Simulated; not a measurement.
# CaC2 (C2/m): the host for defect calculations, part 2 of 3

Aim: the runs on the perfect crystal CaC2 (C2/m) that a defect calculation needs first.

Plane-wave PAW DFT, PBEsol; single point of the host's primitive cell on a dense mesh (the session's first sound run).

So far: The structure; Primitive cell on a dense mesh; Self-consistent run.

## Step 4: Defect free supercell relaxed from its symmetric sites

This cell, the one that will hold the defects, is built from the relaxed host. Its coarser k-points can move the atoms a little, so it is relaxed from the symmetric sites, as the reference for the test of stability.

This step: plane-wave PAW DFT, PBEsol; relaxation of the defect-free supercell from its symmetric sites.

Input file pristine.symmetric/input.yaml:

```yaml
crystal:
  lattice:
    - [0.0, -15.1106231269, 0.0]
    - [-10.6062126417, 5.6664836726, -0.0045934021]
    - [4.2698249281, 0.0, -14.0562561208]
  atoms:
    - { symbol: Ca, position: [0.0501781129, 0.1338083011, 0.1233089694] }
    - { symbol: Ca, position: [0.1998218871, 0.1995250323, 0.3766910306] }
    - { symbol: C, position: [0.2299362455, 0.2798299879, 0.2173081134] }
    - { symbol: C, position: [0.0200637545, 0.0535033454, 0.2826918866] }
    - { symbol: C, position: [0.1372812448, 0.0327499862, 0.470508644] }
    - { symbol: C, position: [0.1127187552, 0.3005833472, 0.029491356] }
    - { symbol: Ca, position: [0.0501781129, 0.1338083011, 0.6233089694] }
    - { symbol: Ca, position: [0.1998218871, 0.1995250323, 0.8766910306] }
    - { symbol: C, position: [0.2299362455, 0.2798299879, 0.7173081134] }
    - { symbol: C, position: [0.0200637545, 0.0535033454, 0.7826918866] }
    - { symbol: C, position: [0.1372812448, 0.0327499862, 0.970508644] }
    - { symbol: C, position: [0.1127187552, 0.3005833472, 0.529491356] }
    - { symbol: Ca, position: [0.0501781129, 0.4671416344, 0.1233089694] }
    - { symbol: Ca, position: [0.1998218871, 0.5328583656, 0.3766910306] }
    - { symbol: C, position: [0.2299362455, 0.6131633213, 0.2173081134] }
    - { symbol: C, position: [0.0200637545, 0.3868366787, 0.2826918866] }
    - { symbol: C, position: [0.1372812448, 0.3660833195, 0.470508644] }
    - { symbol: C, position: [0.1127187552, 0.6339166805, 0.029491356] }
    - { symbol: Ca, position: [0.0501781129, 0.4671416344, 0.6233089694] }
    - { symbol: Ca, position: [0.1998218871, 0.5328583656, 0.8766910306] }
    - { symbol: C, position: [0.2299362455, 0.6131633213, 0.7173081134] }
    - { symbol: C, position: [0.0200637545, 0.3868366787, 0.7826918866] }
    - { symbol: C, position: [0.1372812448, 0.3660833195, 0.970508644] }
    - { symbol: C, position: [0.1127187552, 0.6339166805, 0.529491356] }
    - { symbol: Ca, position: [0.0501781129, 0.8004749677, 0.1233089694] }
    - { symbol: Ca, position: [0.1998218871, 0.8661916989, 0.3766910306] }
    - { symbol: C, position: [0.2299362455, 0.9464966546, 0.2173081134] }
    - { symbol: C, position: [0.0200637545, 0.7201700121, 0.2826918866] }
    - { symbol: C, position: [0.1372812448, 0.6994166528, 0.470508644] }
    - { symbol: C, position: [0.1127187552, 0.9672500138, 0.029491356] }
[... 108 atom lines left out ...]
    - { symbol: Ca, position: [0.8001781129, 0.8004749677, 0.6233089694] }
    - { symbol: Ca, position: [0.9498218871, 0.8661916989, 0.8766910306] }
    - { symbol: C, position: [0.9799362455, 0.9464966546, 0.7173081134] }
    - { symbol: C, position: [0.7700637545, 0.7201700121, 0.7826918866] }
    - { symbol: C, position: [0.8872812448, 0.6994166528, 0.970508644] }
    - { symbol: C, position: [0.8627187552, 0.9672500138, 0.529491356] }
basis:
  ecutwfc: 420
  xc_grid: 2
hamiltonian:
  xc: pbesol
kpoints:
  mp_grid: { grid: [1, 1, 1] }
scf:
  occupations: { method: fermi_dirac, width: 0.01 }
  max_iter: 80
output:
  forces: true
relax:
  f_tol: 0.01
  max_steps: 60
  escape_saddle: false
checkpoint:
  write: "../pristine.symmetric.run"
  compress: false
  write_wavefunctions: false
  write_every: 100000
```

Command:

```bash
> dft run input.yaml --threads 4 --pin off --max-ram 7536MiB --backend cpu --events-out ev --progress --plain --runs-dir out
```

Numbers of over 12 decimals in the logs are rounded to 6 here.

The program printed:

```text
[... repeated set-up lines and file paths are left out, and long positions are rounded to six places ...]
[...]
Crystal: 144 atoms, lattice volume = 2253.043 Å³
Basis set: ecut = 420 eV, 44029 PW (Γ), exchange–correlation on 216×162×200 points (8 copies of the dense FFT grid, shifted against one another)
Bands: 576, of which v1, the nominal top of the filled ones, is band 432 counted from 1 (431 counted from 0)
Symmetry: 48 space group operations
[...]
k-points: 1
[...]
SCF iter   1: F=—  HF=-109771.552403 eV  |F-HF|=—  |Δ(HF+E_count)|=         —  Δρ=6.36e-3  dr2=1.07e0  ethr=1.77e-3  ⟨swp⟩=6.0  Hψ=2309  notcnv=0  defer=56
[...]
SCF iter   6: F=-109771.305991 eV  HF=-109771.305992 eV  |F-HF|=6.78e-7  |Δ(HF+E_count)|=   1.49e-5  Δρ=7.44e-6  dr2=1.70e-6  ethr=2.89e-10  ⟨swp⟩=4.0  Hψ=1636  notcnv=0
SCF 1 converged in 6 iterations: F = -109771.305991 eV  dr2 = 1.70e-6
[...]
relax step   1: F+E_penalty+E_count = -109771.30599107 eV  Δ(F+E_penalty+E_count) = +0.000e0 eV  max|allowed force component| = 1.893e-2 eV/Å  Δτ_max = 0.0000 Å  (6 SCF iters, dr2 threshold 2.50e-6 eV, accepted)
[...]
iter 1 solved again at ethr=1.01e-6 eV; its pass at ethr=3.10e-3 eV (dr2=8.74e-3 eV) is discarded
[...]
SCF iter   6: F=-109771.307246 eV  HF=-109771.307246 eV  |F-HF|=5.82e-11  |Δ(HF+E_count)|=   3.66e-8  Δρ=5.10e-7  dr2=4.20e-9  ethr=1.16e-11  ⟨swp⟩=4.0  Hψ=1539  notcnv=0
SCF 2 converged in 6 iterations: F = -109771.307246 eV  dr2 = 4.20e-9
relax step   2: F+E_penalty+E_count = -109771.30724607 eV  Δ(F+E_penalty+E_count) = -1.255e-3 eV  max|allowed force component| = 3.950e-3 eV/Å  Δτ_max = 0.0054 Å  (6 SCF iters, accepted)
SCF converged after 6 iterations
Free energy (F): -109771.307246 eV
[...]
Internal energy: -109771.307246 eV  (E = F + TS)
E sigma→0 (E₀):  -109771.307246 eV
Fermi energy:    5.503606 eV
[...]
--- Forces (eV/Å), atoms counted from 1 ---
  atom   1  Ca    -0.00295050    -0.00061992    -0.00117629
  atom   2  Ca     0.00295050     0.00061992     0.00117629
  atom   3  C     -0.00394989    -0.00072952     0.00174289
  atom   4  C      0.00394989     0.00072952    -0.00174289
  atom   5  C      0.00193913    -0.00247835    -0.00075506
  atom   6  C     -0.00193913     0.00247835     0.00075506
  atom   7  Ca    -0.00295050    -0.00061992    -0.00117629
  atom   8  Ca     0.00295050     0.00061992     0.00117629
  atom   9  C     -0.00394989    -0.00072952     0.00174289
  atom  10  C      0.00394989     0.00072952    -0.00174289
  atom  11  C      0.00193913    -0.00247835    -0.00075506
  atom  12  C     -0.00193913     0.00247835     0.00075506
  atom  13  Ca    -0.00295050    -0.00061992    -0.00117629
  atom  14  Ca     0.00295050     0.00061992     0.00117629
  atom  15  C     -0.00394989    -0.00072952     0.00174289
  atom  16  C      0.00394989     0.00072952    -0.00174289
  atom  17  C      0.00193913    -0.00247835    -0.00075506
  atom  18  C     -0.00193913     0.00247835     0.00075506
  atom  19  Ca    -0.00295050    -0.00061992    -0.00117629
  atom  20  Ca     0.00295050     0.00061992     0.00117629
  atom  21  C     -0.00394989    -0.00072952     0.00174289
  atom  22  C      0.00394989     0.00072952    -0.00174289
  atom  23  C      0.00193913    -0.00247835    -0.00075506
  atom  24  C     -0.00193913     0.00247835     0.00075506
  atom  25  Ca    -0.00295050    -0.00061992    -0.00117629
  atom  26  Ca     0.00295050     0.00061992     0.00117629
  atom  27  C     -0.00394989    -0.00072952     0.00174289
  atom  28  C      0.00394989     0.00072952    -0.00174289
  atom  29  C      0.00193913    -0.00247835    -0.00075506
  atom  30  C     -0.00193913     0.00247835     0.00075506
  atom  31  Ca    -0.00295050    -0.00061992    -0.00117629
  atom  32  Ca     0.00295050     0.00061992     0.00117629
  atom  33  C     -0.00394989    -0.00072952     0.00174289
  atom  34  C      0.00394989     0.00072952    -0.00174289
  atom  35  C      0.00193913    -0.00247835    -0.00075506
  atom  36  C     -0.00193913     0.00247835     0.00075506
  atom  37  Ca    -0.00295050    -0.00061992    -0.00117629
  atom  38  Ca     0.00295050     0.00061992     0.00117629
  atom  39  C     -0.00394989    -0.00072952     0.00174289
  atom  40  C      0.00394989     0.00072952    -0.00174289
[...]
atom 133  Ca    -0.00295050    -0.00061992    -0.00117629
  atom 134  Ca     0.00295050     0.00061992     0.00117629
  atom 135  C     -0.00394989    -0.00072952     0.00174289
  atom 136  C      0.00394989     0.00072952    -0.00174289
  atom 137  C      0.00193913    -0.00247835    -0.00075506
  atom 138  C     -0.00193913     0.00247835     0.00075506
  atom 139  Ca    -0.00295050    -0.00061992    -0.00117629
  atom 140  Ca     0.00295050     0.00061992     0.00117629
  atom 141  C     -0.00394989    -0.00072952     0.00174289
  atom 142  C      0.00394989     0.00072952    -0.00174289
  atom 143  C      0.00193913    -0.00247835    -0.00075506
  atom 144  C     -0.00193913     0.00247835     0.00075506
  max |Σ_I F_I| component: 6.51e-18 eV/Å
--- Relaxed structure (2 steps of the walk, 2 accepted, 0 SCFs on fresh bases) ---
  F+E_penalty+E_count = -109771.30724607 eV   max|allowed force component| = 3.950e-3 eV/Å
  atoms:
    - { symbol: Ca, position: [0.050172, 0.133646, 0.123281] }
    - { symbol: Ca, position: [0.199828, 0.199688, 0.376719] }
    - { symbol: C, position: [0.229880, 0.279751, 0.217394] }
    - { symbol: C, position: [0.020120, 0.053583, 0.282606] }
    - { symbol: C, position: [0.137058, 0.032978, 0.470663] }
    - { symbol: C, position: [0.112942, 0.300356, 0.029337] }
    - { symbol: Ca, position: [0.050172, 0.133646, 0.623281] }
    - { symbol: Ca, position: [0.199828, 0.199688, 0.876719] }
    - { symbol: C, position: [0.229880, 0.279751, 0.717394] }
    - { symbol: C, position: [0.020120, 0.053583, 0.782606] }
    - { symbol: C, position: [0.137058, 0.032978, 0.970663] }
    - { symbol: C, position: [0.112942, 0.300356, 0.529337] }
    - { symbol: Ca, position: [0.050172, 0.466979, 0.123281] }
    - { symbol: Ca, position: [0.199828, 0.533021, 0.376719] }
    - { symbol: C, position: [0.229880, 0.613084, 0.217394] }
    - { symbol: C, position: [0.020120, 0.386916, 0.282606] }
    - { symbol: C, position: [0.137058, 0.366311, 0.470663] }
    - { symbol: C, position: [0.112942, 0.633689, 0.029337] }
    - { symbol: Ca, position: [0.050172, 0.466979, 0.623281] }
    - { symbol: Ca, position: [0.199828, 0.533021, 0.876719] }
    - { symbol: C, position: [0.229880, 0.613084, 0.717394] }
    - { symbol: C, position: [0.020120, 0.386916, 0.782606] }
    - { symbol: C, position: [0.137058, 0.366311, 0.970663] }
    - { symbol: C, position: [0.112942, 0.633689, 0.529337] }
    - { symbol: Ca, position: [0.050172, 0.800312, 0.123281] }
    - { symbol: Ca, position: [0.199828, 0.866354, 0.376719] }
    - { symbol: C, position: [0.229880, 0.946417, 0.217394] }
    - { symbol: C, position: [0.020120, 0.720249, 0.282606] }
    - { symbol: C, position: [0.137058, 0.699644, 0.470663] }
    - { symbol: C, position: [0.112942, 0.967022, 0.029337] }
    - { symbol: Ca, position: [0.050172, 0.800312, 0.623281] }
    - { symbol: Ca, position: [0.199828, 0.866354, 0.876719] }
    - { symbol: C, position: [0.229880, 0.946417, 0.717394] }
    - { symbol: C, position: [0.020120, 0.720249, 0.782606] }
    - { symbol: C, position: [0.137058, 0.699644, 0.970663] }
    - { symbol: C, position: [0.112942, 0.967022, 0.529337] }
    - { symbol: Ca, position: [0.300172, 0.133646, 0.123281] }
    - { symbol: Ca, position: [0.449828, 0.199688, 0.376719] }
    - { symbol: C, position: [0.479880, 0.279751, 0.217394] }
    - { symbol: C, position: [0.270120, 0.053583, 0.282606] }
    - { symbol: C, position: [0.387058, 0.032978, 0.470663] }
    - { symbol: C, position: [0.362942, 0.300356, 0.029337] }
    - { symbol: Ca, position: [0.300172, 0.133646, 0.623281] }
    - { symbol: Ca, position: [0.449828, 0.199688, 0.876719] }
    - { symbol: C, position: [0.479880, 0.279751, 0.717394] }
    - { symbol: C, position: [0.270120, 0.053583, 0.782606] }
    - { symbol: C, position: [0.387058, 0.032978, 0.970663] }
    - { symbol: C, position: [0.362942, 0.300356, 0.529337] }
    - { symbol: Ca, position: [0.300172, 0.466979, 0.123281] }
    - { symbol: Ca, position: [0.449828, 0.533021, 0.376719] }
    - { symbol: C, position: [0.479880, 0.613084, 0.217394] }
    - { symbol: C, position: [0.270120, 0.386916, 0.282606] }
    - { symbol: C, position: [0.387058, 0.366311, 0.470663] }
    - { symbol: C, position: [0.362942, 0.633689, 0.029337] }
    - { symbol: Ca, position: [0.300172, 0.466979, 0.623281] }
    - { symbol: Ca, position: [0.449828, 0.533021, 0.876719] }
    - { symbol: C, position: [0.479880, 0.613084, 0.717394] }
    - { symbol: C, position: [0.270120, 0.386916, 0.782606] }
    - { symbol: C, position: [0.387058, 0.366311, 0.970663] }
    - { symbol: C, position: [0.362942, 0.633689, 0.529337] }
    - { symbol: Ca, position: [0.300172, 0.800312, 0.123281] }
    - { symbol: Ca, position: [0.449828, 0.866354, 0.376719] }
[...]
- { symbol: Ca, position: [0.300172, 0.800312, 0.623281] }
    - { symbol: Ca, position: [0.449828, 0.866354, 0.876719] }
[...]
- { symbol: Ca, position: [0.550172, 0.133646, 0.123281] }
    - { symbol: Ca, position: [0.699828, 0.199688, 0.376719] }
[...]
- { symbol: Ca, position: [0.550172, 0.133646, 0.623281] }
    - { symbol: Ca, position: [0.699828, 0.199688, 0.876719] }
[...]
- { symbol: Ca, position: [0.550172, 0.466979, 0.123281] }
    - { symbol: Ca, position: [0.699828, 0.533021, 0.376719] }
[...]
- { symbol: Ca, position: [0.550172, 0.466979, 0.623281] }
    - { symbol: Ca, position: [0.699828, 0.533021, 0.876719] }
[...]
- { symbol: Ca, position: [0.550172, 0.800312, 0.123281] }
    - { symbol: Ca, position: [0.699828, 0.866354, 0.376719] }
[...]
- { symbol: Ca, position: [0.550172, 0.800312, 0.623281] }
    - { symbol: Ca, position: [0.699828, 0.866354, 0.876719] }
[...]
- { symbol: Ca, position: [0.800172, 0.133646, 0.123281] }
    - { symbol: Ca, position: [0.949828, 0.199688, 0.376719] }
[...]
- { symbol: Ca, position: [0.800172, 0.133646, 0.623281] }
    - { symbol: Ca, position: [0.949828, 0.199688, 0.876719] }
[...]
- { symbol: Ca, position: [0.800172, 0.466979, 0.123281] }
    - { symbol: Ca, position: [0.949828, 0.533021, 0.376719] }
[...]
- { symbol: Ca, position: [0.800172, 0.466979, 0.623281] }
    - { symbol: Ca, position: [0.949828, 0.533021, 0.876719] }
    - { symbol: C, position: [0.979880, 0.613084, 0.717394] }
    - { symbol: C, position: [0.770120, 0.386916, 0.782606] }
    - { symbol: C, position: [0.887058, 0.366311, 0.970663] }
    - { symbol: C, position: [0.862942, 0.633689, 0.529337] }
    - { symbol: Ca, position: [0.800172, 0.800312, 0.123281] }
    - { symbol: Ca, position: [0.949828, 0.866354, 0.376719] }
    - { symbol: C, position: [0.979880, 0.946417, 0.217394] }
    - { symbol: C, position: [0.770120, 0.720249, 0.282606] }
    - { symbol: C, position: [0.887058, 0.699644, 0.470663] }
    - { symbol: C, position: [0.862942, 0.967022, 0.029337] }
    - { symbol: Ca, position: [0.800172, 0.800312, 0.623281] }
    - { symbol: Ca, position: [0.949828, 0.866354, 0.876719] }
    - { symbol: C, position: [0.979880, 0.946417, 0.717394] }
    - { symbol: C, position: [0.770120, 0.720249, 0.782606] }
    - { symbol: C, position: [0.887058, 0.699644, 0.970663] }
    - { symbol: C, position: [0.862942, 0.967022, 0.529337] }
```

It took 26 s on 4 threads of Intel Xeon Platinum 8559C (Emerald Rapids), shared host; peak memory 3.2 GiB; 94 s of CPU time.

Step by step:

```
step  energy less that of the first step (eV)  largest force component (eV/Å)
   1                                   0.0000                          0.0189
   2                                  -0.0013                          0.0040
```

Forces are held to the 48 operations that the run works with; a distortion that breaks them can't arise in this run.

(Continued in part 3 of 3.)

[Logs are printed without paths, hosts, clocks, repeated set-up lines and the standing remarks that a program may print on its own settings, such as how far it seeks lower states.]

[Hosts, paths, dates, database ids (printed as entryN), source tags and the programs' standing remarks are cut or masked in the printed files.]

[Runs of the host that timed out are not shown.]

[For some hosts the program warned that the k-mesh of the response run may be too coarse for force constants and the static dielectric constant; such warnings are not always shown.]
